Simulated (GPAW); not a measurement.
# Local fields in the dielectric function of FeAs2 (Lollingite), part 2 of 2

Wanted: the dielectric function of FeAs2 (Lollingite), with cost.

GPAW 26.7.0; LDA and many-body steps on it, plane waves.

So far. Step 3 (RPA response): The static value is 28.31. Step 4 (ALDA response): The static value is 28.94.

**5. RPA response, local-field cutoff (6×4×8 mesh, 121 bands, screening to 15 eV, broadening 0.2 eV)**

This step: linear response, RPA, on LDA, plane waves, PAW.

run.py

```python
import json
import numpy as np
from gpaw.mpi import world
from gpaw.response.df import DielectricFunction

df = DielectricFunction('full.gpw',
    ecut=15,
    nbands=121,
    eta=0.2,
    frequencies={'type': 'nonlinear', 'domega0': 0.05, 'omega2': 10.0},
    intraband=False,
    txt='df.txt')
res = {'optical': {}, 'eels': []}
for d in 'xyz':
    y0, y = df.get_dielectric_function(direction=d, xc='RPA', filename=None)
    res['optical'][d] = [y0.real, y0.imag, y.real, y.imag]
res['w'] = df.get_frequencies()
for q_c in [[0.8333333333, 0, 0]]:
    res['eels'].append(df.get_eels_spectrum(q_c=q_c, xc='RPA', filename=None))

if world.rank == 0:
    with open('result.json', 'w') as f:
        json.dump(res, f, default=lambda x: x.tolist())
```

Launch:

```sh
> mpirun -n 8 gpaw python run.py
```

Numbers of over 12 decimals in the logs are rounded to 6 here.

Log:

```text
Using integrator: PointIntegrator
NonLinearFrequencyDescriptor(from 0.000 to 68.488 eV, 358 points)
Nonperiodic BCs:  [False False False]
Using integrator: PointIntegrator
NonLinearFrequencyDescriptor(from 0.000 to 68.488 eV, 358 points)
Nonperiodic BCs:  [False False False]

Calculating chi0 body with:
    Ground state adapter containing:
    Number of spins: 1
    Number of kpoints: 192
    Number of irreducible kpoints: 70
    Number of completely occupied states: 18
    Number of partially occupied states: 18
    Occupied states memory: 5.191040 M / cpu

    Linear response parametrization:
    q_c: [0.0, 0.0, 0.0]
    Number of frequency points: 358
    Planewave cutoff: 15.0
    Number of bands: 121
    Number of planewaves: 9
    Broadening (eta): 0.2
    comm.size: 8
    kncomm.size: 8
    blockcomm.size: 1

    Memory estimate of potentially large arrays:
        chi0_wGG: 0.442474 M / cpu
Integrating chi0 body.

Symmetries of q_c:
    Direct symmetries (Uq -> q): 4
    Indirect symmetries (TUq -> q): 0
In total 4 allowed symmetries.

  [... matrices ...]
70 groups of equivalent kpoints. 63.541667% reduction.

Integral kind: spectral function

Calculating chi0 optical extensions with:
    Ground state adapter containing:
    Number of spins: 1
    Number of kpoints: 192
    Number of irreducible kpoints: 70
    Number of completely occupied states: 18
    Number of partially occupied states: 18
    Occupied states memory: 5.191040 M / cpu

    Linear response parametrization:
    Number of frequency points: 358
    Planewave cutoff: 15.0
    Number of bands: 121
    Number of planewaves: 9
    Broadening (eta): 0.2
Integrating chi0 head and wings.

Symmetries of q_c:
    Direct symmetries (Uq -> q): 4
    Indirect symmetries (TUq -> q): 0
In total 4 allowed symmetries.

  [... matrices ...]
70 groups of equivalent kpoints. 63.541667% reduction.

Integral kind: spectral function wings

Calculating chi0 body with:
    Ground state adapter containing:
    Number of spins: 1
    Number of kpoints: 192
    Number of irreducible kpoints: 70
    Number of completely occupied states: 18
    Number of partially occupied states: 18
    Occupied states memory: 5.191040 M / cpu

    Linear response parametrization:
    q_c: [0.8333333333, 0.0, 0.0]
    Number of frequency points: 358
    Planewave cutoff: 15.0
    Number of bands: 121
    Number of planewaves: 9
    Broadening (eta): 0.2
    comm.size: 8
    kncomm.size: 8
    blockcomm.size: 1

    Memory estimate of potentially large arrays:
        chi0_wGG: 0.442474 M / cpu
Integrating chi0 body.

Symmetries of q_c:
    Direct symmetries (Uq -> q): 2
    Indirect symmetries (TUq -> q): 0
In total 2 allowed symmetries.

  [... matrices ...]
120 groups of equivalent kpoints. 37.5% reduction.

Integral kind: spectral function
```

Run time: 10 s. Hardware: 8 MPI ranks of AMD EPYC 9R45, shared host; peak memory 2.5 GiB; 82 s of CPU time.

This step gave:

```yaml
eps_at_zero_frequency: 29.55
the_same_without_local_fields: 29.59
```

The static value is 29.55.

The ε₂ has structure finer than the step of the table below, so its rows give means over 2.5 eV, whole bins alone (the curve runs from 0 to 39.8 eV). Peaks (eV: height): xx, no local fields 2.80: 27.2, 10.60: 15.9; xx, local fields 2.80: 27.5, 10.80: 11.7; yy, no local fields 2.40: 23.6, 10.40: 18.5; yy, local fields 2.40: 23.9, 10.60: 15.8; zz, no local fields 3.40: 35.6, 10.80: 15.4.

RPA, broadening 0.2 eV. The ε₂ by photon energy; means over each step:

```
photon energy (eV)  xx, no local fields  xx, local fields  yy, no local fields  yy, local fields  zz, no local fields  zz, local fields
               2.5                 20.1              20.3                 21.2              21.4                 19.6              19.6
               5.0                 14.9              15.0                 12.2              12.0                 13.2              13.2
               7.5                 5.07              4.74                 5.23              5.03                 3.87              3.87
              10.0                 10.0              7.96                 11.7              10.1                 9.59              9.59
              12.5                 5.21              6.35                 4.80              5.62                 5.30              5.30
              15.0                 1.56              2.05                 1.76              2.24                 1.69              1.69
              17.5                0.559             0.698                0.609             0.713                0.630             0.630
              20.0                0.411             0.445                0.428             0.443                0.462             0.462
              22.5                0.248             0.260                0.257             0.268                0.244             0.244
              25.0                0.160             0.156                0.163             0.158                0.169             0.169
              27.5                0.123             0.113                0.130             0.116                0.147             0.147
              30.0                0.100            0.0840                0.102            0.0858                0.101             0.101
              32.5               0.0784            0.0615               0.0865            0.0688               0.0758            0.0758
              35.0               0.0644            0.0500               0.0722            0.0585               0.0676            0.0676
              37.5               0.0575            0.0478               0.0607            0.0528               0.0589            0.0589
```

**6. RPA response, fewer bands (6×4×8 mesh, 23 bands, screening to 50 eV, broadening 0.2 eV)**

run.py: that of step 5 with these lines changed.

```diff
@@ -6,4 +6,4 @@
 df = DielectricFunction('full.gpw',
-    ecut=15,
-    nbands=121,
+    ecut=50,
+    nbands=23,
     eta=0.2,
@@ -17,3 +17,3 @@
 res['w'] = df.get_frequencies()
-for q_c in [[0.8333333333, 0, 0]]:
+for q_c in []:
     res['eels'].append(df.get_eels_spectrum(q_c=q_c, xc='RPA', filename=None))
```

Launch:

```sh
> mpirun -n 8 gpaw python run.py
```

Log:

```text
Using integrator: PointIntegrator
NonLinearFrequencyDescriptor(from 0.000 to 19.379 eV, 216 points)
Nonperiodic BCs:  [False False False]
Using integrator: PointIntegrator
NonLinearFrequencyDescriptor(from 0.000 to 19.379 eV, 216 points)
Nonperiodic BCs:  [False False False]

Calculating chi0 body with:
    Ground state adapter containing:
    Number of spins: 1
    Number of kpoints: 192
    Number of irreducible kpoints: 70
    Number of completely occupied states: 18
    Number of partially occupied states: 18
    Occupied states memory: 5.191040 M / cpu

[...]
Ground state adapter containing:
    Number of spins: 1
    Number of kpoints: 192
    Number of irreducible kpoints: 70
    Number of completely occupied states: 18
    Number of partially occupied states: 18
    Occupied states memory: 5.191040 M / cpu

    Linear response parametrization:
    Number of frequency points: 216
    Planewave cutoff: 50.0
    Number of bands: 23
    Number of planewaves: 75
    Broadening (eta): 0.2
Integrating chi0 head and wings.

Symmetries of q_c:
    Direct symmetries (Uq -> q): 4
    Indirect symmetries (TUq -> q): 0
In total 4 allowed symmetries.

  [... matrices ...]
70 groups of equivalent kpoints. 63.541667% reduction.

Integral kind: spectral function wings
```

Elapsed: 3.2 s, on 8 MPI ranks; peak memory 1.4 GiB; 24 s of CPU time.

This step gave:

```yaml
eps_at_zero_frequency: 23.89
the_same_without_local_fields: 24.32
```

**7. RPA response, scissors (6×4×8 mesh, 121 bands, screening to 50 eV, broadening 0.2 eV)**

run.py: that of step 6 with these lines changed.

```diff
@@ -7,3 +7,3 @@
     ecut=50,
-    nbands=23,
+    nbands=121,
     eta=0.2,
@@ -11,2 +11,3 @@
     intraband=False,
+    eshift=1.5,
     txt='df.txt')
```

Launch:

```sh
> mpirun -n 8 gpaw python run.py
```

Log:

```text
Using integrator: PointIntegrator
NonLinearFrequencyDescriptor(from 0.000 to 68.488 eV, 358 points)
Nonperiodic BCs:  [False False False]
Using integrator: PointIntegrator
NonLinearFrequencyDescriptor(from 0.000 to 68.488 eV, 358 points)
Nonperiodic BCs:  [False False False]

Calculating chi0 body with:
    Ground state adapter containing:
    Number of spins: 1
    Number of kpoints: 192
    Number of irreducible kpoints: 70
    Number of completely occupied states: 18
    Number of partially occupied states: 18
    Occupied states memory: 5.191040 M / cpu

[...]
Ground state adapter containing:
    Number of spins: 1
    Number of kpoints: 192
    Number of irreducible kpoints: 70
    Number of completely occupied states: 18
    Number of partially occupied states: 18
    Occupied states memory: 5.191040 M / cpu

    Linear response parametrization:
    Number of frequency points: 358
    Planewave cutoff: 50.0
    Number of bands: 121
    Number of planewaves: 75
    Broadening (eta): 0.2
Integrating chi0 head and wings.

Symmetries of q_c:
    Direct symmetries (Uq -> q): 4
    Indirect symmetries (TUq -> q): 0
In total 4 allowed symmetries.

  [... matrices ...]
70 groups of equivalent kpoints. 63.541667% reduction.

Integral kind: spectral function wings
```

Elapsed: 7.5 s, on 8 MPI ranks; peak memory 3 GiB.

This step gave:

```
ε at zero frequency           : 17.73
the same without local fields : 18.61
```

The static value is 17.73.

The ε₂ has structure finer than the step of the table below, so its rows give means over 2 eV, whole bins alone (the curve runs from 0 to 39.8 eV). Peaks (eV: height): xx, no local fields 4.2: 26.9, 12.2: 15.7; xx, local fields 4.4: 26.4, 15.0: 8.11; yy, no local fields 3.8: 24.0, 11.8: 18.5; yy, local fields 3.8: 23.7, 15.2: 8.06; zz, no local fields 4.8: 35.8, 12.2: 15.1.

RPA, broadening 0.2 eV. Table of ε₂ by photon energy; means over each step:

```
photon energy (eV)  xx, no local fields  xx, local fields  yy, no local fields  yy, local fields  zz, no local fields  zz, local fields
                 2                 4.44              4.34                 9.83              9.71                 3.43              3.34
                 4                 21.2              20.7                 22.1              21.9                 19.8              18.7
                 6                 17.9              17.7                 15.2              14.6                 18.2              18.1
                 8                 6.87              6.51                 5.85              5.41                 5.04              4.82
                10                 4.78              3.49                 5.91              4.10                 3.99              3.14
                12                 11.8              3.59                 12.8              4.19                 11.5              3.59
                14                 5.05              5.84                 4.91              5.61                 5.14              5.80
                16                 1.88              6.01                 2.13              6.82                 2.07              6.47
                18                0.765              2.07                0.856              2.29                0.836              1.74
                20                0.495             0.883                0.514             0.911                0.532             0.864
                22                0.382             0.628                0.396             0.626                0.427             0.626
                24                0.249             0.359                0.257             0.401                0.244             0.321
                26                0.172             0.221                0.177             0.241                0.178             0.221
                28                0.142             0.161                0.143             0.168                0.159             0.180
                30                0.111             0.125                0.118             0.127                0.131             0.154
                32               0.0976            0.0983                0.100            0.0976               0.0945             0.101
                34               0.0791            0.0746               0.0870            0.0761               0.0762            0.0768
                36               0.0677            0.0616               0.0762            0.0681               0.0699            0.0700
                38               0.0603            0.0534               0.0663            0.0606               0.0627            0.0601
```

**8. RPA response, more bands than the file holds (6×4×8 mesh, 363 bands, screening to 30 eV, broadening 0.2 eV)**

run.py: that of step 7 with these lines changed.

```diff
@@ -6,4 +6,4 @@
 df = DielectricFunction('full.gpw',
-    ecut=50,
-    nbands=121,
+    ecut=30,
+    nbands=363,
     eta=0.2,
@@ -11,3 +11,2 @@
     intraband=False,
-    eshift=1.5,
     txt='df.txt')
```

Launch:

```sh
> mpirun -n 8 gpaw python run.py
```

Log:

```text

--- the script ended with ---
AssertionError: (363, 141)
```

Run time: 12 s. Hardware: 8 MPI ranks; peak memory 1.4 GiB.

The run stopped with an error after 12 s.

The fault put into this input: more bands than the file holds.

**9. The runs together**

Times are wall times on 8 MPI ranks of AMD EPYC 9R45, shared host, good to a factor of about two.

```
                                                                                            run   ε(0)  without local fields   time
                                                                                   RPA response  28.31                 29.59   20 s
                                                                                  ALDA response  28.94                 29.59   14 s
RPA response, local-field cutoff (6×4×8 mesh, 121 bands, screening to 15 eV, broadening 0.2 eV)  29.55                 29.59   10 s
        RPA response, fewer bands (6×4×8 mesh, 23 bands, screening to 50 eV, broadening 0.2 eV)  23.89                 24.32  3.2 s
          RPA response, scissors (6×4×8 mesh, 121 bands, screening to 50 eV, broadening 0.2 eV)  17.73                 18.61  7.5 s
```

**10. Outcome**

* RPA response: ε(0) 28.31
* ALDA response: ε(0) 28.94
* RPA response, local-field cutoff (6×4×8 mesh, 121 bands, screening to 15 eV, broadening 0.2 eV): ε(0) 29.55
* RPA response, fewer bands (6×4×8 mesh, 23 bands, screening to 50 eV, broadening 0.2 eV): ε(0) 23.89
* RPA response, scissors (6×4×8 mesh, 121 bands, screening to 50 eV, broadening 0.2 eV): ε(0) 17.73

In the optical limit the electronic ε(0) is 28.31, against 29.59 without local fields. ALDA response: ε(0) = 28.94. RPA response, local-field cutoff (6×4×8 mesh, 121 bands, screening to 15 eV, broadening 0.2 eV): ε(0) = 29.55. RPA response, fewer bands (6×4×8 mesh, 23 bands, screening to 50 eV, broadening 0.2 eV): ε(0) = 23.89. RPA response, scissors (6×4×8 mesh, 121 bands, screening to 50 eV, broadening 0.2 eV): ε(0) = 17.73. ε(0) converges slowly with a Γ-centred mesh, and this one is not shown settled. Unless a shift is named, the levels are those of the density functional, and only a kernel with a long-range part can bind an exciton.

[Paths, hosts, dates, memory and timing lines, banners, echoed tables and standing remarks are left out of the program output.]

[Logs are printed without paths, hosts, clocks, repeated set-up lines and the standing remarks that a program may print on its own settings, such as how far it seeks lower states.]

[Runs of the session that timed out or met a known fault of the program may be left out.]

[Hosts, paths, dates, database ids (printed as entryN), source tags and the programs' standing remarks are cut or masked in the printed files.]
